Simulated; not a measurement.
# Predicting a coupling of NaFeO2 from a short series in isotropic strain

One exchange coupling of NaFeO2 was computed for several values of isotropic strain. Fit a simple law to all rows but one, and predict the row left out.

Method: LDA with U = 4.5 eV on Fe d; plane-wave spin-polarised DFT, collinear, default PAW files, exchange couplings from one run's states.

In doubt: couplings from runs with rigid moments are approximate, which bears on exchange couplings and what follows from them; warnings of the run leave room for a lower electronic state (in some of the runs), so energies may not be the lowest and differences between runs may mislead.

## 1. The structure

It takes space group P6_3/mmc (No. 194, hexagonal). The conventional cell has a = 2.958 Å, b = 2.958 Å, c = 10.683 Å, α = 90.00°, β = 90.00°, γ = 120.00°. Na has 6 O at 2.37 Å nearest. Nearest to Fe lie 6 O at 1.99 Å. O has 3 Fe at 1.99 Å and 3 Na at 2.37 Å nearest. Farther neighbours and most contacts between anions are not listed.

## 2. The reference run

input.yaml

```yaml
crystal:
  lattice:
    - [2.957779732, 0.0, 0.0]
    - [-2.957779732, 5.1230247736, 0.0]
    - [0.0, 0.0, 10.68272]
  atoms:
    - { symbol: Na, position: [0.33333333, 0.333333335, 0.75] }
    - { symbol: Na, position: [0.33333333, 0.833333335, 0.75] }
    - { symbol: Na, position: [0.66666667, 0.166666665, 0.25] }
    - { symbol: Na, position: [0.66666667, 0.666666665, 0.25] }
    - { symbol: Fe, position: [0.0, 0.0, 0.0], spin: 3.8 }
    - { symbol: Fe, position: [0.0, 0.5, 0.0], spin: -3.8 }
    - { symbol: Fe, position: [0.0, 0.0, 0.5], spin: -3.8 }
    - { symbol: Fe, position: [0.0, 0.5, 0.5], spin: 3.8 }
    - { symbol: O, position: [0.66666667, 0.166666665, 0.904001] }
    - { symbol: O, position: [0.66666667, 0.666666665, 0.904001] }
    - { symbol: O, position: [0.33333333, 0.333333335, 0.095999] }
    - { symbol: O, position: [0.33333333, 0.833333335, 0.095999] }
    - { symbol: O, position: [0.33333333, 0.333333335, 0.404001] }
    - { symbol: O, position: [0.33333333, 0.833333335, 0.404001] }
    - { symbol: O, position: [0.66666667, 0.166666665, 0.595999] }
    - { symbol: O, position: [0.66666667, 0.666666665, 0.595999] }
magnetization:
  spin_polarized: true
kpoints:
  mp_grid: { grid: [12, 6, 4] }
  band_path:
    path:
      - [0.0, 0.0, 0.0]
      - [0.0, 0.5, 0.0]
      - [0.0, 0.5, 0.5]
      - [0.0, 0.0, 0.5]
      - [0.0, 0.0, 0.0]
      - [0.5, -0.5, 0.0]
      - [0.5, 0.0, 0.0]
    npoints: 11
hamiltonian:
  xc: lda
  hubbard:
    sites: [{ species: Fe, l: d, u_eff: 4.5, starting_ns: occupation_matrices }]
    projectors: ortho-atomic
scf:
  occupations: { method: fermi_dirac, width: 0.1 }
  lower_state_search: "off"
output:
  write_bands: true
  eigenstates:
    nscf_kmesh: { grid: [14, 7, 4] }
    top_band: c148
    exchange_couplings: { magnetic: [{ species: Fe }], moments: rigid }
checkpoint:
  read: ground.run
```

Launch:

```
> dft run input.yaml --threads 4 --pin off --max-ram 8192MiB --backend cpu --events-out ev --progress --plain --runs-dir out
```

Numbers of over 12 decimals in the logs are rounded to 6 here.

Log:

```text
[...]
k-point 1 ↑: bands = [... 70 lower, 9.3623, 9.3648, 9.3863, 9.5342, 11.1367, 11.1701, 11.7051, 11.7231, ... 20 higher]
  k-point 2 ↑: bands = [... 70 lower, 9.3637, 9.3637, 9.4633, 9.4633, 11.1544, 11.1544, 11.7148, 11.7148, ... 20 higher]
  k-point 74 ↓: bands = [... 70 lower, 8.9531, 8.9531, 9.2177, 9.2177, 11.2947, 11.2947, 11.7125, 11.7125, ... 20 higher]
Occupation matrices written to <dir>
[key lines of the parts left out:]
SCF converged after 15 iterations
Magnetization: 0.0000 μB (74.0000 up, 74.0000 down)
Free energy (F): -27981.902989 eV
Fermi energy:    10.383274 eV
```

Run time: 5.9 min. Hardware: 4 threads of Arm Neoverse V1, shared host; peak memory 4.6 GiB; 23 min of CPU time.

The state is antiferromagnetic, the couplings are taken by the formula for rigid moments, and E = −Σ J_ij e_i·e_j over ordered pairs of unit vectors. The series follows the Fe–Fe pairs at 2.96 Å that are the strongest in this run (other pairs at that distance have -12.7 to -12.7 meV and are not followed). The other runs scale the cell and the atoms with it by 1 + ε, without relaxing, and converge the same order anew.

## 3. The series

| strain ε (%) | J (meV) | mean-field temperature (K) | largest moment (μB) | cheapest rotation on the mesh | gap |
| --- | --- | --- | --- | --- | --- |
| -4 | -21.52 | 434 | 3.73 | negative | open |
| -2 | -17.23 | 359 | 3.79 | negative | open |
| -1 | -15.55 | 329 | 3.81 | negative | open |
| 0 | -14.09 | 302 | 3.84 | negative | open |
| +1 | ? | ? | ? | ? | ? |
| +2 | -11.71 | 257 | 3.88 | negative | open |
| +4 | -9.895 | 221 | 3.91 | negative | open |

The cheapest rotation is the lowest energy of a small turn of the moments; a negative one marks a state that is not the lowest by its couplings. Wanted: J at strain ε = +1 %.

## 4. The fit

J is a net of several terms, and no law is assured; as a first guess try a power of the distance, |J| ∝ d^(−n), a straight line of ln|J| against ln(1 + ε): ln|J| = a + b ln(1 + ε), with n = −b.

| x = ln(1 + ε) | y = ln\|J\| | x − x̄ | y − ȳ | fit |
| --- | --- | --- | --- | --- |
| -0.04082 | 3.069 | -0.0388 | 0.393 | 3.052 |
| -0.02020 | 2.847 | -0.0182 | 0.170 | 2.852 |
| -0.01005 | 2.744 | -0.00804 | 0.0678 | 2.754 |
| 0 | 2.645 | 0.00201 | -0.0308 | 2.657 |
| 0.01980 | 2.460 | 0.0218 | -0.216 | 2.465 |
| 0.03922 | 2.292 | 0.0412 | -0.384 | 2.277 |

With x̄ = -0.002009 and ȳ = 2.676, least squares gives b = Σ(x − x̄)(y − ȳ)/Σ(x − x̄)² = -9.677 and a = ȳ − b x̄ = 2.657. At x = 0.009950 the line gives y = 2.561, so J = -12.9 meV.

## 5. Summary of results

```json
{
  "J predicted by the fit": "-12.9 meV",
  "J of the withheld run": "-12.8 meV",
  "mean-field temperature of the withheld run": "278 K",
  "largest moment of the withheld run": "3.86 μB",
  "its cheapest rotation and gap": "negative, open"
}
```

In words: The fit predicts -12.9 meV, and the withheld run gave -12.8 meV: a miss of 1.0 %. The line holds the rows used within 2 % of J. The mean exponent is n = 9.7; between neighbouring rows it runs from 8.7 to 11. In 7 of the 7 runs the program gave no Tyablikov temperature (state not lowest). In every row the state is not the lowest by its own couplings, so another order may lie lower. Where the cheapest rotation is negative the state is not the lowest by its own couplings, or nearly so, and the mean-field temperature can be that of another order; the fit is made on J alone.

What this leaves open: Computed site moments are counted inside spheres whose size follows the cell. Couplings at rigid moments can miss size and sign. Atoms were strained with the cell and not relaxed. Temperatures are mean-field values for classical spins, which lie above the model's own transition. Against total energies, these couplings put the other orders at 0.71 meV («antiferro q=(0,1/2,1/2) +−+−», self-consistent 0.59), 105 meV («antiferro +−», self-consistent 41), 108 meV («antiferro q=(0,0,1/2) +−+−», self-consistent 43) and 110 meV («ferro ++», self-consistent 44) a magnetic atom above «antiferro q=(0,1/2,0) +−−+» (free energies at a smearing of 0.1 eV; pairs out to 9.5 Å, the last 1 Å of which moves the sums by up to 0.11 meV; q in fractions of the reciprocal vectors of the smallest cell). The cell is a computed entry of a database, at its computed volume; whether it is the phase that this substance takes at low temperature was not checked, so the results belong to this structure alone. The program's own search for lower states was off in the run that this rests on.

[Logs and program files are shortened in this print: banners, set-up blocks, solver, clock and traceback lines can be left out without a mark of their own.]

[Logs are printed without paths, hosts, clocks, repeated set-up lines and the standing remarks that a program may print on its own settings, such as how far it seeks lower states.]

[Hosts, paths, dates, database ids (printed as entryN), source tags and the programs' standing remarks are cut or masked in the printed files.]

[Where a cell is said to come from a database of computed structures, the database is the Materials Project.]
